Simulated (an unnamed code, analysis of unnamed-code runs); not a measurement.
# A defect in a sheet: Mg_Sn in monolayer SrSn2As2

Question: what does Mg_Sn cost in monolayer SrSn2As2, which spin state does it take, and where do its states lie against the vacuum level? Model: a cell of 45 host atoms with 1 Sn taken out and 1 Mg put in, with vacuum above and below.

Calculated with the unnamed code; plane-wave PAW DFT, PBE; supercells relaxed in a periodic cell with vacuum, the primitive cell and the final single points with the Coulomb interaction cut along the normal.

### 1. Starting point

The cell holds 45 atoms: 9 Sr, 17 Sn, 18 As and 1 Mg. Cell: a = 12.547 Å, b = 12.547 Å, c = 41.000 Å, α = 90.0°, β = 90.0°, γ = 120.0°. It derives from SrSn2As2 (SrSn2As2 monolayer (from R-3m)), repeated 3×3×1. Vacuum lies along c. Nearest the centre at fractional (0.444, 0.556, 0.584): Mg23 at 0.00 Å, As14 at 2.81 Å, As29 at 2.81 Å, As9 at 2.81 Å, Sn8 at 4.18 Å, Sn28 at 4.18 Å, Sn3 at 4.18 Å, Sn43 at 4.18 Å.

Coordinates:

```xyz
45
Lattice="12.5466 0.0000 0.0000 -6.2733 10.8657 0.0000 0.0000 0.0000 41.0000" Properties=species:S:1:pos:R:3
Sr    2.0911    1.2073   20.5000
Sn    0.0000    0.0000   17.0457
Sn    0.0000    2.4146   23.9543
As    4.1822    0.0000   22.5146
As    0.0000    2.4146   18.4854
Sr    0.0000    4.8292   20.5000
Sn   -2.0911    3.6219   17.0457
Sn   -2.0911    6.0365   23.9543
As    2.0911    3.6219   22.5146
As   -2.0911    6.0365   18.4854
Sr   -2.0911    8.4511   20.5000
Sn   -4.1822    7.2438   17.0457
Sn   -4.1822    9.6584   23.9543
As    0.0000    7.2438   22.5146
As   -4.1822    9.6584   18.4854
Sr    6.2733    1.2073   20.5000
Sn    4.1822    0.0000   17.0457
Sn    4.1822    2.4146   23.9543
As    8.3644    0.0000   22.5146
As    4.1822    2.4146   18.4854
Sr    4.1822    4.8292   20.5000
Sn    2.0911    3.6219   17.0457
Mg    2.0911    6.0365   23.9543
As    6.2733    3.6219   22.5146
As    2.0911    6.0365   18.4854
Sr    2.0911    8.4511   20.5000
Sn    0.0000    7.2438   17.0457
Sn    0.0000    9.6584   23.9543
As    4.1822    7.2438   22.5146
As    0.0000    9.6584   18.4854
Sr   10.4555    1.2073   20.5000
Sn    8.3644    0.0000   17.0457
Sn    8.3644    2.4146   23.9543
As   12.5466    0.0000   22.5146
As    8.3644    2.4146   18.4854
Sr    8.3644    4.8292   20.5000
Sn    6.2733    3.6219   17.0457
Sn    6.2733    6.0365   23.9543
As   10.4555    3.6219   22.5146
As    6.2733    6.0365   18.4854
Sr    6.2733    8.4511   20.5000
Sn    4.1822    7.2438   17.0457
Sn    4.1822    9.6584   23.9543
As    8.3644    7.2438   22.5146
As    4.1822    9.6584   18.4854
```

The cell's shortest repeat is 12.5 Å.

### 2. The perfect sheet

One layer is cut from the bulk crystal and relaxed, atoms and in-plane cell, with the Coulomb interaction cut along the normal so that the layer doesn't feel its images.

cell/input.yaml

```yaml
crystal:
  lattice:
    - [4.204, 0.0, 0.0]
    - [-2.102, 3.640771, 0.0]
    - [0.0, 0.0, 30.667246]
  atoms:
    - { symbol: Sr, position: [0.6666667, 0.3333333, 0.5] }
    - { symbol: Sn, position: [0.0, 0.0, 0.391297] }
    - { symbol: Sn, position: [0.3333333, 0.6666667, 0.608703] }
    - { symbol: As, position: [1.0, 0.0, 0.564513] }
    - { symbol: As, position: [0.3333333, 0.6666667, 0.435487] }
  periodic: [true, true, false]
basis:
  ecutwfc: 420
  xc_grid: 2
hamiltonian:
  xc: pbe
kpoints:
  mp_grid: { grid: [9, 9, 1] }
scf:
  occupations: { method: fermi_dirac, width: 0.02 }
  max_iter: 60
relax:
  f_tol: 0.005
  max_steps: 60
  cell: {}
output:
  forces: true
checkpoint:
  write: "../cell.run"
  compress: false
  write_wavefunctions: false
  write_every: 100000
```

Launch:

```
> dft run input.yaml --threads 4 --pin off --max-ram 10362MiB --backend cpu --events-out ev --progress --plain --runs-dir out
```

Numbers of over 12 decimals in the logs are rounded to 6 here.

Log:

```text
[... repeated set-up lines and file paths are left out, and long positions are rounded to six places ...]
Warning: crystal.periodic: the lattice vector that does not repeat stood 0.000° off the slab's normal, 30.667 Å along it as the deck builds it. [...]
crystal.periodic: the lattice vector that does not repeat stood 0.000° off the slab's normal, 30.667 Å along it as the deck builds it. [...]
Engine: dft, aarch64-unknown-linux-gnu
Pseudopotentials: kind: paw
Pseudopotential: Sr, paw, valence charge 10, recommended cutoff 420 eV (normal), Sr.paw
Pseudopotential: Sn, paw, valence charge 14, recommended cutoff 420 eV (normal), Sn.paw
Pseudopotential: As, paw, valence charge 15, recommended cutoff 420 eV (normal), As.paw
Functional definition: PBE
  parameter kappa = 0.804
  parameter beta = 0.066725
  exchange = pbe_x(kappa = kappa, mu = beta*pi^2/3)
  correlation = pbe_c(beta = beta)
Crystal: 5 atoms, lattice volume = 568.373 Å³
Basis set: ecut = 420 eV, 10955 PW (Γ), exchange–correlation on 60×60×500 points (8 copies of the dense FFT grid, shifted against one another)
Bands: 41, of which v1, the nominal top of the filled ones, is band 34 counted from 1 (33 counted from 0)
Symmetry: 12 space group operations
Space group: P-3m1 (ITA 164), of the structure as read, at distance tolerance 8.3e-5 Å
k-points: 12 of 81
Non-local potential: Sr, projectors of the file, l = 0: 3, l = 1: 2, l = 2: 2
Non-local potential: Sn, projectors of the file, l = 0: 2, l = 1: 2, l = 2: 2, l = 3: 2
Non-local potential: As, projectors of the file, l = 0: 2, l = 1: 2, l = 2: 3, l = 3: 1
PAW form: soft (Blöchl's): semilocal exchange-correlation on the pseudo side does not see the compensation charge
PAW one-centre angular grid: Sr, 110 points (default); XC on 64 Gauss nodes
PAW one-centre angular grid: Sn, 590 points (default); XC on 64 Gauss nodes
PAW one-centre angular grid: As, 590 points (default); XC on 64 Gauss nodes
Initial density: superposition of atomic densities (neutral atoms: chi_scale 0, normalization atom), corrected by the library's trained network
Initial wavefunctions: pseudopotential atomic-orbital guess
Functional: x = pbe(κ = 0.804, μ = 0.219515), c = pbe(β = 0.066725)
SCF iter   1: F=—  HF=-25307.352182 eV  |F-HF|=—  |Δ(HF+E_count)|=         —  Δρ=1.21e-3  dr2=6.60e-2  ethr=1.77e-3  ⟨swp⟩=17.7  Hψ=3342  notcnv=0
preconditioner: auto → Resta (q_TF=auto, 1.915 Å⁻¹)  ε∞=1.9  [insulator: Δε(μ)=0.532 eV  Ē_g=7.241 eV  σ=0.020 eV  W_gap=1.00  n_scr=76 (ndim 8)  ℏωp=7.0 eV  f_vac=0.715  D(μ)=0.00/eV (n_scr^D=0)  ε∞_Penn≈1.9  vacuum switching on, ρ_ref=3.8e-3 e/Å³]
[...]
relax step   5: F+E_penalty+E_count = -25307.39513325 eV  Δ(F+E_penalty+E_count) = -2.280e-4 eV  max|allowed force component| = 3.364e-3 eV/Å  Δτ_max = 0.0049 Å  P = -0.047 N/m  Ω = 562.497 Å³  energy of the carried Pulay correction = +1.958e-4 eV  fix = [c, alpha, beta]  reactions: c -0.000 N/m  (6 SCF iters, dr2 threshold 1.59e-8 eV, accepted)
[...]
relax step   6: F+E_penalty+E_count = -25307.39494020 eV  Δ(F+E_penalty+E_count) = +1.930e-4 eV  max|allowed force component| = 3.297e-3 eV/Å  Δτ_max = 0.0000 Å  P = -0.048 N/m  Ω = 562.497 Å³  fix = [c, alpha, beta]  reactions: c -0.000 N/m  stress off target by 4.84e-2 N/m on what of the cell is left free  SCF on the basis re-selected at this cell (its energy is not comparable with the rows above)  (7 SCF iters)
basis re-selected at this cell: Δ(F+E_penalty+E_count) = +1.930e-4 eV, ΔP = -0.001 N/m vs the last step (what re-selecting the basis moved, of the pressure what is left beyond the Pulay correction that the steps carried, after the strain that the cell walked [...]
SCF converged after 7 iterations
Free energy (F): -25307.394940 eV
Harris-Foulkes:  -25307.394940 eV  (|F-HF|=4.37e-11)
Internal energy: -25307.394940 eV  (E = F + TS)
E sigma→0 (E₀):  -25307.394940 eV
Fermi energy:    -3.864235 eV
--- Per-component energies (eV) ---
  E_band       = -1683.814497
  E_kinetic    = 822.460652
  E_local      = -179367.478735  (includes V_loc(G=0)·N_el)
  E_nonlocal   = -1205.036351
  E_hartree    = 89429.677771
  E_xc         = -1097.211785
  E_vxc        = -512.466455  (∫ρ·V_xc dr)
  E_paw        = -14633.618177  (= ΣΔE_a)
  E_vpaw       = -280.648768  (= ΣTr[D̂ρ^β])
  E_aug_tail   = 0.000012  (compensation charges beyond the density's cutoff)
  E_ewald      = 80743.811673
  E_smearing   = -0.000000  (= −TS)
  E_closure    = 0.000000  (closes the sum)
  Σ components = -25307.394940   (vs F -25307.394940, Δ=0.00e0)
--- Forces (eV/Å), atoms counted from 1 ---
  atom   1  Sr     0.00000000     0.00000000     0.00000000
  atom   2  Sn    -0.00000000    -0.00000000     0.00329674
  atom   3  Sn    -0.00000000     0.00000000    -0.00329674
  atom   4  As    -0.00000000     0.00000000    -0.00196252
  atom   5  As    -0.00000000     0.00000000     0.00196252
  max |Σ_I F_I| component: 1.19e-17 eV/Å
--- 2D stress c σ (N/m, compression-positive) ---
       -0.048352      -0.000000       0.000000
       -0.000000      -0.048352       0.000000
        0.000000       0.000000      -0.000000
  P = ½ c Tr σ = -0.0484 N/m
--- Relaxed structure (5 steps of the walk, 4 accepted, 1 SCFs on fresh bases) ---
  F+E_penalty+E_count = -25307.39494020 eV   max|allowed force component| = 3.297e-3 eV/Å   (the final SCF, on the basis selected at the relaxed cell)
  cell:  # Å, volume = 562.4969 Å³
    - [4.182212, 0, 0]
    - [-2.091106, 3.621902, 0]
    - [0, 0, 37.134486567752]
  atoms:
    - { symbol: Sr, position: [0.666667, 0.333333, 0.412921] }
    - { symbol: Sn, position: [-1.1102230411687688e-17, -6.291264423837412e-18, 0.319899] }
    - { symbol: Sn, position: [0.333333, 0.666667, 0.505944] }
    - { symbol: As, position: [1.0, -6.291264423837412e-18, 0.467172] }
    - { symbol: As, position: [0.333333, 0.666667, 0.358671] }
```

Elapsed: 25 s, on 4 threads of Arm Neoverse V2, shared host; peak memory 1.2 GiB.

The in-plane vectors went from 4.204 and 4.204 Å, as in the bulk, to 4.182 and 4.182 Å; the layer is 6.91 Å thick between its outer atoms.

### 3. Does the sheet stay flat and symmetric?

The defect-free supercell is relaxed from atoms displaced by 0.08 Å at random. A buckling or a charge-density wave of the sheet itself would otherwise be counted to the defect.

pristine.relax/input.yaml

```yaml
crystal:
  lattice:
    - [12.5466358719, 0.0, 0.0]
    - [-6.273317936, 10.8657053971, 0.0]
    - [0.0, 0.0, 19.0]
  atoms:
    - { symbol: Sr, position: [0.2222222222, 0.1111111111, 0.5] }
    - { symbol: Sn, position: [0.0, 0.0, 0.3181923228] }
    - { symbol: Sn, position: [0.1111111111, 0.2222222222, 0.6818076772] }
    - { symbol: As, position: [0.3333333333, 0.0, 0.606029488] }
[... 35 atom lines left out ...]
    - { symbol: As, position: [0.7777777778, 0.5555555556, 0.393970512] }
    - { symbol: Sr, position: [0.8888888889, 0.7777777778, 0.5] }
    - { symbol: Sn, position: [0.6666666667, 0.6666666667, 0.3181923228] }
    - { symbol: Sn, position: [0.7777777778, 0.8888888889, 0.6818076772] }
    - { symbol: As, position: [1.0, 0.6666666667, 0.606029488] }
    - { symbol: As, position: [0.7777777778, 0.8888888889, 0.393970512] }
basis:
  ecutwfc: 420
  xc_grid: 2
hamiltonian:
  xc: pbe
kpoints:
  mp_grid: { grid: [2, 2, 1] }
scf:
  occupations: { method: fermi_dirac, width: 0.01 }
  max_iter: 60
output:
  forces: true
relax:
  f_tol: 0.015
  max_steps: 100
  random_displacement: { amplitude: 0.08, seed: 6020 }
```

Log:

```text
[...]
Crystal: 45 atoms, lattice volume = 2590.233 Å³
Basis set: ecut = 420 eV, 50535 PW (Γ), exchange–correlation on 180×180×256 points (8 copies of the dense FFT grid, shifted against one another)
Bands: 368, of which v1, the nominal top of the filled ones, is band 306 counted from 1 (305 counted from 0)
Symmetry: 1 space group operations
k-points: 4
[...]
SCF iter   1: F=—  HF=-227765.623773 eV  |F-HF|=—  |Δ(HF+E_count)|=         —  Δρ=1.49e-3  dr2=2.84e-1  ethr=1.77e-3  ⟨swp⟩=9.0  Hψ=6636  notcnv=0  defer=46
[...]
SCF iter   8: F=-227765.591365 eV  HF=-227765.591366 eV  |F-HF|=1.19e-6  |Δ(HF+E_count)|=   7.96e-6  Δρ=5.30e-6  dr2=2.23e-6  ethr=9.19e-10  ⟨swp⟩=4.0  Hψ=4296  notcnv=0
SCF 1 converged in 8 iterations: F = -227765.591365 eV  dr2 = 2.23e-6
[...]
- { symbol: Sr, position: [0.556253, 0.111662, 0.499924] }
    - { symbol: Sn, position: [0.334193, 0.000493, 0.318328] }
    - { symbol: Sn, position: [0.445228, 0.223020, 0.681412] }
    - { symbol: As, position: [0.667574, 0.000725, 0.605598] }
    - { symbol: As, position: [0.444931, 0.222631, 0.394229] }
    - { symbol: Sr, position: [0.556037, 0.445080, 0.499895] }
[...]
- { symbol: Sr, position: [0.556149, 0.778256, 0.499982] }
[...]
- { symbol: Sr, position: [0.889518, 0.111666, 0.499695] }
[...]
- { symbol: Sr, position: [0.889431, 0.444967, 0.499424] }
    - { symbol: Sn, position: [0.666973, 0.333680, 0.318392] }
    - { symbol: Sn, position: [0.778481, 0.556171, 0.681423] }
    - { symbol: As, position: [1.000687, 0.334180, 0.605348] }
    - { symbol: As, position: [0.778197, 0.556181, 0.393960] }
    - { symbol: Sr, position: [0.889581, 0.778440, 0.499698] }
    - { symbol: Sn, position: [0.667028, 0.667227, 0.318176] }
    - { symbol: Sn, position: [0.778450, 0.889492, 0.681462] }
    - { symbol: As, position: [1.000350, 0.667005, 0.605514] }
    - { symbol: As, position: [0.778152, 0.889374, 0.393967] }
[key lines of the parts left out:]
SCF converged after 5 iterations
Free energy (F): -227766.446942 eV
Fermi energy:    2.691547 eV
```

The job ended after 3.7 min (4 threads; peak memory 6 GiB).

A first try of the k-points missed the dense mesh's energy by 95 meV an atom, so the mesh was refined. At a 2×2×1 Γ-centred mesh the symmetric supercell lies within 3 meV an atom of the primitive cell's dense mesh.

It returns to the energy of the symmetric cell, so the symmetric sheet is kept as the host.

### 4. Band edges against the vacuum level

With the interaction cut along the normal, the potential far from the sheet is the zero of energy, so band edges and defect states of different cells share one scale, as long as a cell has no dipole along the normal.

host/input.yaml

```yaml
crystal:
  lattice:
    - [4.1822119573, 0.0, 0.0]
    - [-2.0911059787, 3.621901799, 0.0]
    - [0.0, 0.0, 41.0]
  atoms:
    - { symbol: Sr, position: [0.6666666667, 0.3333333333, 0.5] }
    - { symbol: Sn, position: [0.0, 0.0, 0.4157476618] }
    - { symbol: Sn, position: [0.3333333333, 0.6666666667, 0.5842523382] }
    - { symbol: As, position: [1.0, 0.0, 0.5491356164] }
    - { symbol: As, position: [0.3333333333, 0.6666666667, 0.4508643836] }
  periodic: [true, true, false]
basis:
  ecutwfc: 420
  xc_grid: 2
hamiltonian:
  xc: pbe
kpoints:
  mp_grid: { grid: [6, 6, 1] }
  band_path: { path: [VBM, CBM], npoints: 1 }
scf:
  occupations: { method: fixed }
  max_iter: 60
output:
  forces: true
  eigenvalues: true
  write_potential: true
  volumetric_format: npy
```

Log:

```text
[...]
Crystal: 5 atoms, lattice volume = 621.050 Å³
Basis set: ecut = 420 eV, 11963 PW (Γ), exchange–correlation on 60×60×576 points (8 copies of the dense FFT grid, shifted against one another)
Bands: 41, of which v1, the nominal top of the filled ones, is band 34 counted from 1 (33 counted from 0)
Symmetry: 12 space group operations
[...]
k-points: 7 of 36
[...]
SCF iter   1: F=—  HF=-25307.388005 eV  |F-HF|=—  |Δ(HF+E_count)|=         —  Δρ=1.00e-3  dr2=3.60e-2  ethr=1.77e-3  ⟨swp⟩=7.7  Hψ=1343  notcnv=0  defer=34
[...]
SCF iter   8: F=-25307.382943 eV  HF=-25307.382943 eV  |F-HF|=1.05e-8  |Δ(HF+E_count)|=   8.75e-8  Δρ=1.41e-6  dr2=9.97e-9  ethr=1.47e-10  ⟨swp⟩=33.4  Hψ=3957  notcnv=0
SCF 1 converged in 8 iterations: F = -25307.382943 eV  dr2 = 9.97e-9
[...]
NSCF: frozen V_eff on 7 k-points
[...]
WARN: The output density's exchange-correlation potential varies sharply where the density is thin. Do not read a vacuum level from v_tot or v_xc, or from such a field of the output density. [...]
SCF converged after 8 iterations
Free energy (F): -25307.382943 eV
[...]
Internal energy: -25307.382943 eV  (E = F + TS)
E sigma→0 (E₀):  -25307.382943 eV
Fermi energy:    -4.286225 eV
[...]
--- Forces (eV/Å), atoms counted from 1 ---
  atom   1  Sr     0.00000000     0.00000000     0.00000000
  atom   2  Sn     0.00000000     0.00000000     0.01305228
  atom   3  Sn    -0.00000000    -0.00000000    -0.01305228
  atom   4  As     0.00000000    -0.00000000    -0.00358122
  atom   5  As     0.00000000     0.00000000     0.00358122
  max |Σ_I F_I| component: 1.73e-18 eV/Å
--- Band table (eV; the first three rows and the last of 7) ---
[...]
[... further k-points left out ...]
  ° read free of the cell's end (the report's vacuum.weakly_bound_levels)
```

Wall time 7.6 s (4 threads); peak memory 1.2 GiB; 28 s of CPU time.

The band edges were searched for over the zone, on the density of this mesh. The valence top lies 4.29 eV and the conduction bottom 3.41 eV below the vacuum level: a gap of 0.88 eV.

(Part 1 of 3 ends here.)

[Logs are printed without paths, hosts, clocks, repeated set-up lines and the standing remarks that a program may print on its own settings, such as how far it seeks lower states.]

[Hosts, paths, dates, database ids (printed as entryN), source tags and the programs' standing remarks are cut or masked in the printed files.]

[Maps of the electrostatic potential energy from the unnamed code leave out the sawtooth potential of an applied field or a dipole correction, so their vacuum need not be flat.]
